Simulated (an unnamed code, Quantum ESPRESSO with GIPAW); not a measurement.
**Solid-state NMR of KPF6 by GIPAW**

Wanted: NMR shieldings and quadrupolar couplings for each site of KPF6.

Calculated with Quantum ESPRESSO with GIPAW 8.0dev (patched build); DFT, PBEsol, plane-wave PAW (pslibrary 1.0.0 recipes), scalar-relativistic, GIPAW; a patched development version of the program.

## 1. Starting point

The structure is trigonal, space group R-3 (No. 148). The conventional cell has a = 7.119 Å, b = 7.119 Å, c = 6.983 Å, α = 90.00°, β = 90.00°, γ = 120.00°. K has 12 F at 2.81 to 2.87 Å nearest. P has 6 F at 1.63 Å nearest. Nearest to F lie 1 P at 1.63 Å and 2 K at 2.81 to 2.87 Å. Farther neighbours and most contacts between anions are not listed.

Coordinates:

```cif
data_structure
_symmetry_space_group_name_H-M 'R-3:H'
_symmetry_Int_Tables_number 148
_cell_length_a 7.1185
_cell_length_b 7.1185
_cell_length_c 6.9828
_cell_angle_alpha 90.000
_cell_angle_beta 90.000
_cell_angle_gamma 120.000
_cell_volume 306.44
loop_
_atom_site_label
_atom_site_type_symbol
_atom_site_symmetry_multiplicity
_atom_site_Wyckoff_symbol
_atom_site_fract_x
_atom_site_fract_y
_atom_site_fract_z
_atom_site_occupancy
K1 K 3 b 0.00000 0.00000 0.50000 1
P1 P 3 a 0.00000 0.00000 0.00000 1
F1 F 18 f 0.45341 0.20382 0.46906 1
```

The cell is a computed entry of the Materials Project; it need not be the form that is stable at ambient conditions.

This structure had its atoms relaxed beforehand (DFT, PBEsol, plane-wave PAW (pslibrary 1.0.0 recipes), Quantum ESPRESSO with GIPAW), starting from the database entry, since shieldings follow bond lengths closely.

## 2. Self-consistent run

First the ground state. The response equations take the occupied wavefunctions as exact, so conv_thr is set much tighter than for an energy. No empty states are asked for: the response is solved without them. The mesh has a spacing of 0.46 Å⁻¹ at most. The PAW files were made with ld1.x from the pslibrary 1.0.0 recipes, with GIPAW reconstruction switched on (the recipe of F slightly mended, as the packaged one fails to give a sound file).

The input, scf.in:

```
&control
  calculation = 'scf'
  prefix = 'x'
  outdir = './tmp/'
  pseudo_dir = './'
/
&system
  ibrav = 0
  nat = 8
  ntyp = 3
  ecutwfc = 55
  ecutrho = 330
  nbnd = 28
/
&electrons
  conv_thr = 1.0d-10
  mixing_beta = 0.7
  electron_maxstep = 100
/
ATOMIC_SPECIES
  K 39.098 K.pbesol-spn-kjpaw_psl.1.0.0-gipaw.UPF
  P 30.974 P.pbesol-n-kjpaw_psl.1.0.0-gipaw.UPF
  F 18.998 F.pbesol-n-kjpaw_psl.1.0.0-gipaw.UPF
CELL_PARAMETERS angstrom
  3.55926063 2.05494008 2.32759476
  -3.55926063 2.05494008 2.32759476
  0.00000000 -4.10988016 2.32759476
ATOMIC_POSITIONS crystal
  K 0.50000000 0.50000000 0.50000000
  P -0.00000000 -0.00000000 -0.00000000
  F 0.92246981 0.21946944 0.26523768
  F 0.73476232 0.07753019 0.78053056
  F 0.78053056 0.73476232 0.07753019
  F 0.07753019 0.78053056 0.73476232
  F 0.21946944 0.26523768 0.92246981
  F 0.26523768 0.92246981 0.21946944
K_POINTS automatic
  3 3 3 0 0 0
```

Started as:

```console
$ mpirun -np 4 pw.x -nk 4 -in scf.in > scf.out
```

What it wrote:

```text
using ibrav=0 with symmetry is DISCOURAGED, use correct ibrav instead

     bravais-lattice index     =            0
     lattice parameter (alat)  =       8.9256  a.u.
     unit-cell volume          =     689.3094 (a.u.)^3
     number of atoms/cell      =            8
     number of atomic types    =            3
     number of electrons       =        56.00
     number of Kohn-Sham states=           28
     kinetic-energy cutoff     =      55.0000  Ry
     charge density cutoff     =     330.0000  Ry
     scf convergence threshold =      1.0E-10
     mixing beta               =       0.7000
     number of iterations used =            8  plain     mixing
     Exchange-correlation= SLA-PW-PSX-PSC
                           (   1   4  10   8   0   0   0)
[...]
K                 9.00    39.09800     K ( 1.00)
     P                 5.00    30.97400     P ( 1.00)
     F                 7.00    18.99800     F ( 1.00)

      6 Sym. Ops., with inversion, found
[...]
number of k points=     6
[...]
Dense  grid:    69763 G-vectors     FFT dimensions: (  54,  54,  54)

     Smooth grid:    37917 G-vectors     FFT dimensions: (  45,  45,  45)

     Check: negative core charge=   -0.000003

     Initial potential from superposition of free atoms

     starting charge      55.9813, renormalised to      56.0000
     Starting wfcs are   36 randomized atomic wfcs

     Self-consistent Calculation

     iteration #  1     ecut=    55.00 Ry     beta= 0.70
     Davidson diagonalization with overlap
     ethr =  1.00E-02,  avg # of iterations =  2.0

     total energy              =    -518.66319737 Ry
     estimated scf accuracy    <       0.78172640 Ry

     iteration #  2     ecut=    55.00 Ry     beta= 0.70
     Davidson diagonalization with overlap
     ethr =  1.40E-03,  avg # of iterations =  4.3

     total energy              =    -518.92904343 Ry
     estimated scf accuracy    <       0.59290759 Ry

     iteration #  3     ecut=    55.00 Ry     beta= 0.70
     Davidson diagonalization with overlap
     ethr =  1.06E-03,  avg # of iterations =  2.5

     total energy              =    -519.02277977 Ry
     estimated scf accuracy    <       0.01069388 Ry

[...]
total energy              =    -519.03276040 Ry
[...]
iteration # 11     ecut=    55.00 Ry     beta= 0.70
     Davidson diagonalization with overlap
     ethr =  2.09E-13,  avg # of iterations =  3.2

     total energy              =    -519.03276040 Ry
     estimated scf accuracy    <          4.2E-10 Ry

     iteration # 12     ecut=    55.00 Ry     beta= 0.70
     Davidson diagonalization with overlap
     ethr =  2.09E-13,  avg # of iterations =  4.7

     End of self-consistent calculation
     [one-electron energies left out]

!    total energy              =    -519.03276040 Ry
     total all-electron energy =     -3081.576846 Ry
     estimated scf accuracy    <          1.4E-12 Ry

     The total energy is the sum of the following terms:
     one-electron contribution =    -180.49881594 Ry
     hartree contribution      =     122.65286677 Ry
     xc contribution           =     -72.69515760 Ry
     ewald contribution        =    -229.51365917 Ry
     one-center paw contrib.   =    -158.97799445 Ry

     convergence has been achieved in  12 iterations
[...]
JOB DONE.
```

Run time: 18 s. Hardware: 4 MPI ranks of Arm Neoverse V1, shared host; peak memory 0.68 GiB; 72 s of CPU time.

It converged in 12 cycles to an estimated accuracy of 1e-12 Ry, on 6 irreducible k-points.

## 3. GIPAW: job nmr

A uniform field breaks periodicity, so gipaw.x applies it as a wave of small q and takes the limit. It solves for the first-order states, builds the induced current and gets the field at each nucleus by Biot–Savart; the PAW spheres add what the smooth waves miss near the nuclei. pawproj makes the reconstruction use the PAW data sets' own projectors.

The input, nmr.in:

```
&inputgipaw
  job = 'nmr'
  prefix = 'x'
  tmp_dir = './tmp/'
  restart_mode = 'from_scratch'
  verbosity = 'low'
  q_gipaw = 0.01
  spline_ps = .true.
  conv_threshold = 1.0d-11
  use_nmr_macroscopic_shape = .false.
  pawproj(1) = .true.
  pawproj(2) = .true.
  pawproj(3) = .true.
/
```

Started as:

```console
$ mpirun -np 4 gipaw.x -in nmr.in > nmr.out
```

What it wrote:

```text
[banner, memory and clock lines left out]
[a note of our patched build left out]

     Parallelizing q-star over 1 images

     IMPORTANT: XC functional enforced from input :
     Exchange-correlation= PBESOL
                           (   1   4  10   8   0   0   0)
     Any further DFT definition will be discarded
     Please, verify this is what you really want

     Check: negative core charge=   -0.000003
[...]
projs nearly linearly dependent: l=0  n1,n2= 1, 2  s=  0.99583929
[...]
WARNING: some symmetry operations do not permute x, y and z, so the susceptibility and the shape term are
     wrong: all shieldings move alike (in wurtzite BN nosym gave 13 and 6 ppm more at 3 and 6 points an axis).
     Run pw.x with nosym, and raise the mesh until the susceptibility stays

     alpha_pv=     50.6222 eV

     spline_ps is .false., expect some extrapolation errors

     q-space interpolation up to    66.00 Rydberg

     GIPAW job: nmr
     NMR macroscopic correction: no
[...]
Computing the magnetic susceptibility     isolve=0    ethr=  0.1000E-10
     Starting from scratch
     k-point #    1 of     6      pool #  1    cpu time:       1.3
[...]
End of magnetic susceptibility calculation

     f-sum rule (1st term):
           -48.8692          0.0000          0.0000
            -0.0000        -48.8692          0.0000
            -0.0000          0.0000        -48.8824

     f-sum rule (2nd term):
            -2.3669         -0.0000         -0.0000
             0.0000         -2.3669          0.0000
            -0.0000          0.0000         -2.3530

     f-sum rule (should be   -51.2176):
           -51.2361         -0.0000          0.0000
             0.0000        -51.2361          0.0000
            -0.0000          0.0000        -51.2354

[... susceptibilities left out ...]
     Contributions to the NMR chemical shifts: -------------------------------

     Macroscopic shape contribution in ppm:                    0.00
             0.0000          0.0000          0.0000
             0.0000          0.0000          0.0000
             0.0000          0.0000          0.0000

     Core contribution in ppm:

     Atom  1  K   pos: (  0.000000  0.000000  0.739197)  core sigma:        1192.38
     Atom  2  P   pos: (  0.000000  0.000000 -0.000000)  core sigma:         907.87
     Atom  3  F   pos: (  0.529758  0.266031  0.693454)  core sigma:         305.83
     Atom  4  F   pos: (  0.495268 -0.325768  0.784940)  core sigma:         305.83
     Atom  5  F   pos: (  0.034489  0.591799  0.784940)  core sigma:         305.83
     Atom  6  F   pos: ( -0.529758 -0.266031  0.784940)  core sigma:         305.83
     Atom  7  F   pos: ( -0.034489 -0.591799  0.693454)  core sigma:         305.83
     Atom  8  F   pos: ( -0.495268  0.325768  0.693454)  core sigma:         305.83

     Bare contribution in ppm:

     Atom  1  K   pos: (  0.000000  0.000000  0.739197)  bare sigma:         125.65
[...]
Atom  2  P   pos: (  0.000000  0.000000 -0.000000)  bare sigma:         -37.11
[...]
Atom  3  F   pos: (  0.529758  0.266031  0.693454)  bare sigma:          72.49
[...]
Atom  4  F   pos: (  0.495268 -0.325768  0.784940)  bare sigma:          72.49
[...]
Atom  5  F   pos: (  0.034489  0.591799  0.784940)  bare sigma:          72.49
[...]
Atom  6  F   pos: ( -0.529758 -0.266031  0.784940)  bare sigma:          72.49
[...]
Atom  7  F   pos: ( -0.034489 -0.591799  0.693454)  bare sigma:          72.49
[...]
Atom  8  F   pos: ( -0.495268  0.325768  0.693454)  bare sigma:          72.49
[...]
Diamagnetic contribution in ppm:

     Atom  1  K   pos: (  0.000000  0.000000  0.739197)  dia sigma:          -3.49
[...]
Atom  2  P   pos: (  0.000000  0.000000 -0.000000)  dia sigma:          -1.95
[...]
Atom  3  F   pos: (  0.529758  0.266031  0.693454)  dia sigma:          43.15
[...]
Atom  4  F   pos: (  0.495268 -0.325768  0.784940)  dia sigma:          43.15
[...]
Atom  5  F   pos: (  0.034489  0.591799  0.784940)  dia sigma:          43.15
[...]
Atom  6  F   pos: ( -0.529758 -0.266031  0.784940)  dia sigma:          43.15
[...]
Atom  7  F   pos: ( -0.034489 -0.591799  0.693454)  dia sigma:          43.15
[...]
Atom  8  F   pos: ( -0.495268  0.325768  0.693454)  dia sigma:          43.15
[...]
Paramagnetic contribution in ppm:

     Atom  1  K   pos: (  0.000000  0.000000  0.739197)  para sigma:        -185.09
[...]
Atom  2  P   pos: (  0.000000  0.000000 -0.000000)  para sigma:        -494.72
[...]
Atom  3  F   pos: (  0.529758  0.266031  0.693454)  para sigma:          89.38
[...]
Atom  4  F   pos: (  0.495268 -0.325768  0.784940)  para sigma:          89.38
[...]
Atom  5  F   pos: (  0.034489  0.591799  0.784940)  para sigma:          89.38
[...]
Atom  6  F   pos: ( -0.529758 -0.266031  0.784940)  para sigma:          89.38
[...]
Atom  7  F   pos: ( -0.034489 -0.591799  0.693454)  para sigma:          89.38
[...]
Atom  8  F   pos: ( -0.495268  0.325768  0.693454)  para sigma:          89.38
[...]
Paramagnetic US occ-occ contribution in ppm:

     Atom  1  K   pos: (  0.000000  0.000000  0.739197)  para_oo sigma:          -0.83
[...]
Atom  2  P   pos: (  0.000000  0.000000 -0.000000)  para_oo sigma:          -2.90
[...]
Atom  3  F   pos: (  0.529758  0.266031  0.693454)  para_oo sigma:          -3.61
[...]
Atom  4  F   pos: (  0.495268 -0.325768  0.784940)  para_oo sigma:          -3.61
[...]
Atom  5  F   pos: (  0.034489  0.591799  0.784940)  para_oo sigma:          -3.61
[...]
Atom  6  F   pos: ( -0.529758 -0.266031  0.784940)  para_oo sigma:          -3.61
[...]
Atom  7  F   pos: ( -0.034489 -0.591799  0.693454)  para_oo sigma:          -3.61
[...]
Atom  8  F   pos: ( -0.495268  0.325768  0.693454)  para_oo sigma:          -3.61
[...]
Paramagnetic US L_R Q_R contribution in ppm:

     Atom  1  K   pos: (  0.000000  0.000000  0.739197)  para_lq sigma:         104.42
[...]
Atom  2  P   pos: (  0.000000  0.000000 -0.000000)  para_lq sigma:          10.76
[...]
Atom  3  F   pos: (  0.529758  0.266031  0.693454)  para_lq sigma:        -313.64
[...]
Atom  4  F   pos: (  0.495268 -0.325768  0.784940)  para_lq sigma:        -313.64
[...]
Atom  5  F   pos: (  0.034489  0.591799  0.784940)  para_lq sigma:        -313.64
[...]
Atom  6  F   pos: ( -0.529758 -0.266031  0.784940)  para_lq sigma:        -313.64
[...]
Atom  7  F   pos: ( -0.034489 -0.591799  0.693454)  para_lq sigma:        -313.64
[...]
Atom  8  F   pos: ( -0.495268  0.325768  0.693454)  para_lq sigma:        -313.64
[...]
Total NMR chemical shifts in ppm: ---------------------------------------
     (adopting the Simpson convention for anisotropy and asymmetry)-----------

     Atom  1  K   pos: (  0.000000  0.000000  0.739197)  Total sigma:        1233.05
          1229.5291         -0.4401          0.0000
             0.4401       1229.5291          0.0000
             0.0000          0.0000       1240.0926

     K       1    anisotropy:     10.56    eta:    0.0000
[...]
Atom  2  P   pos: (  0.000000  0.000000 -0.000000)  Total sigma:         381.96
           381.9073          0.4705         -0.0000
            -0.4705        381.9073          0.0000
            -0.0000          0.0000        382.0740

     P       2    anisotropy:      0.17    eta:    0.0000
[...]
Atom  3  F   pos: (  0.529758  0.266031  0.693454)  Total sigma:         193.58
           213.0572         66.9109        -75.6197
            66.8052        174.1406        -57.8207
           -74.5569        -56.3916        193.5531

     F       3    anisotropy:    203.06    eta:    0.0295
[...]
Atom  4  F   pos: (  0.495268 -0.325768  0.784940)  Total sigma:         193.58
[... its tensor is left out ...]
     Atom  5  F   pos: (  0.034489  0.591799  0.784940)  Total sigma:         193.58
[... its tensor is left out ...]
     Atom  6  F   pos: ( -0.529758 -0.266031  0.784940)  Total sigma:         193.58
[... its tensor is left out ...]
     Atom  7  F   pos: ( -0.034489 -0.591799  0.693454)  Total sigma:         193.58
[... its tensor is left out ...]
     Atom  8  F   pos: ( -0.495268  0.325768  0.693454)  Total sigma:         193.58
[... its tensor is left out ...]
```

Wall time 97 s (4 MPI ranks); peak memory 0.41 GiB; 6.5 min of CPU time.

(Continued in part 2 of 2.)

[Banner, clock, file and message-heading lines were taken out of the pw.x and gipaw.x logs.]

[Logs are printed without paths, hosts, clocks, repeated set-up lines and the standing remarks that a program may print on its own settings, such as how far it seeks lower states.]

[Hosts, paths, dates, database ids (printed as entryN), source tags and the programs' standing remarks are cut or masked in the printed files.]

[Where no reference line passes its bar on scatter, no shift is given, so a measured shift of this compound may stand uncompared.]
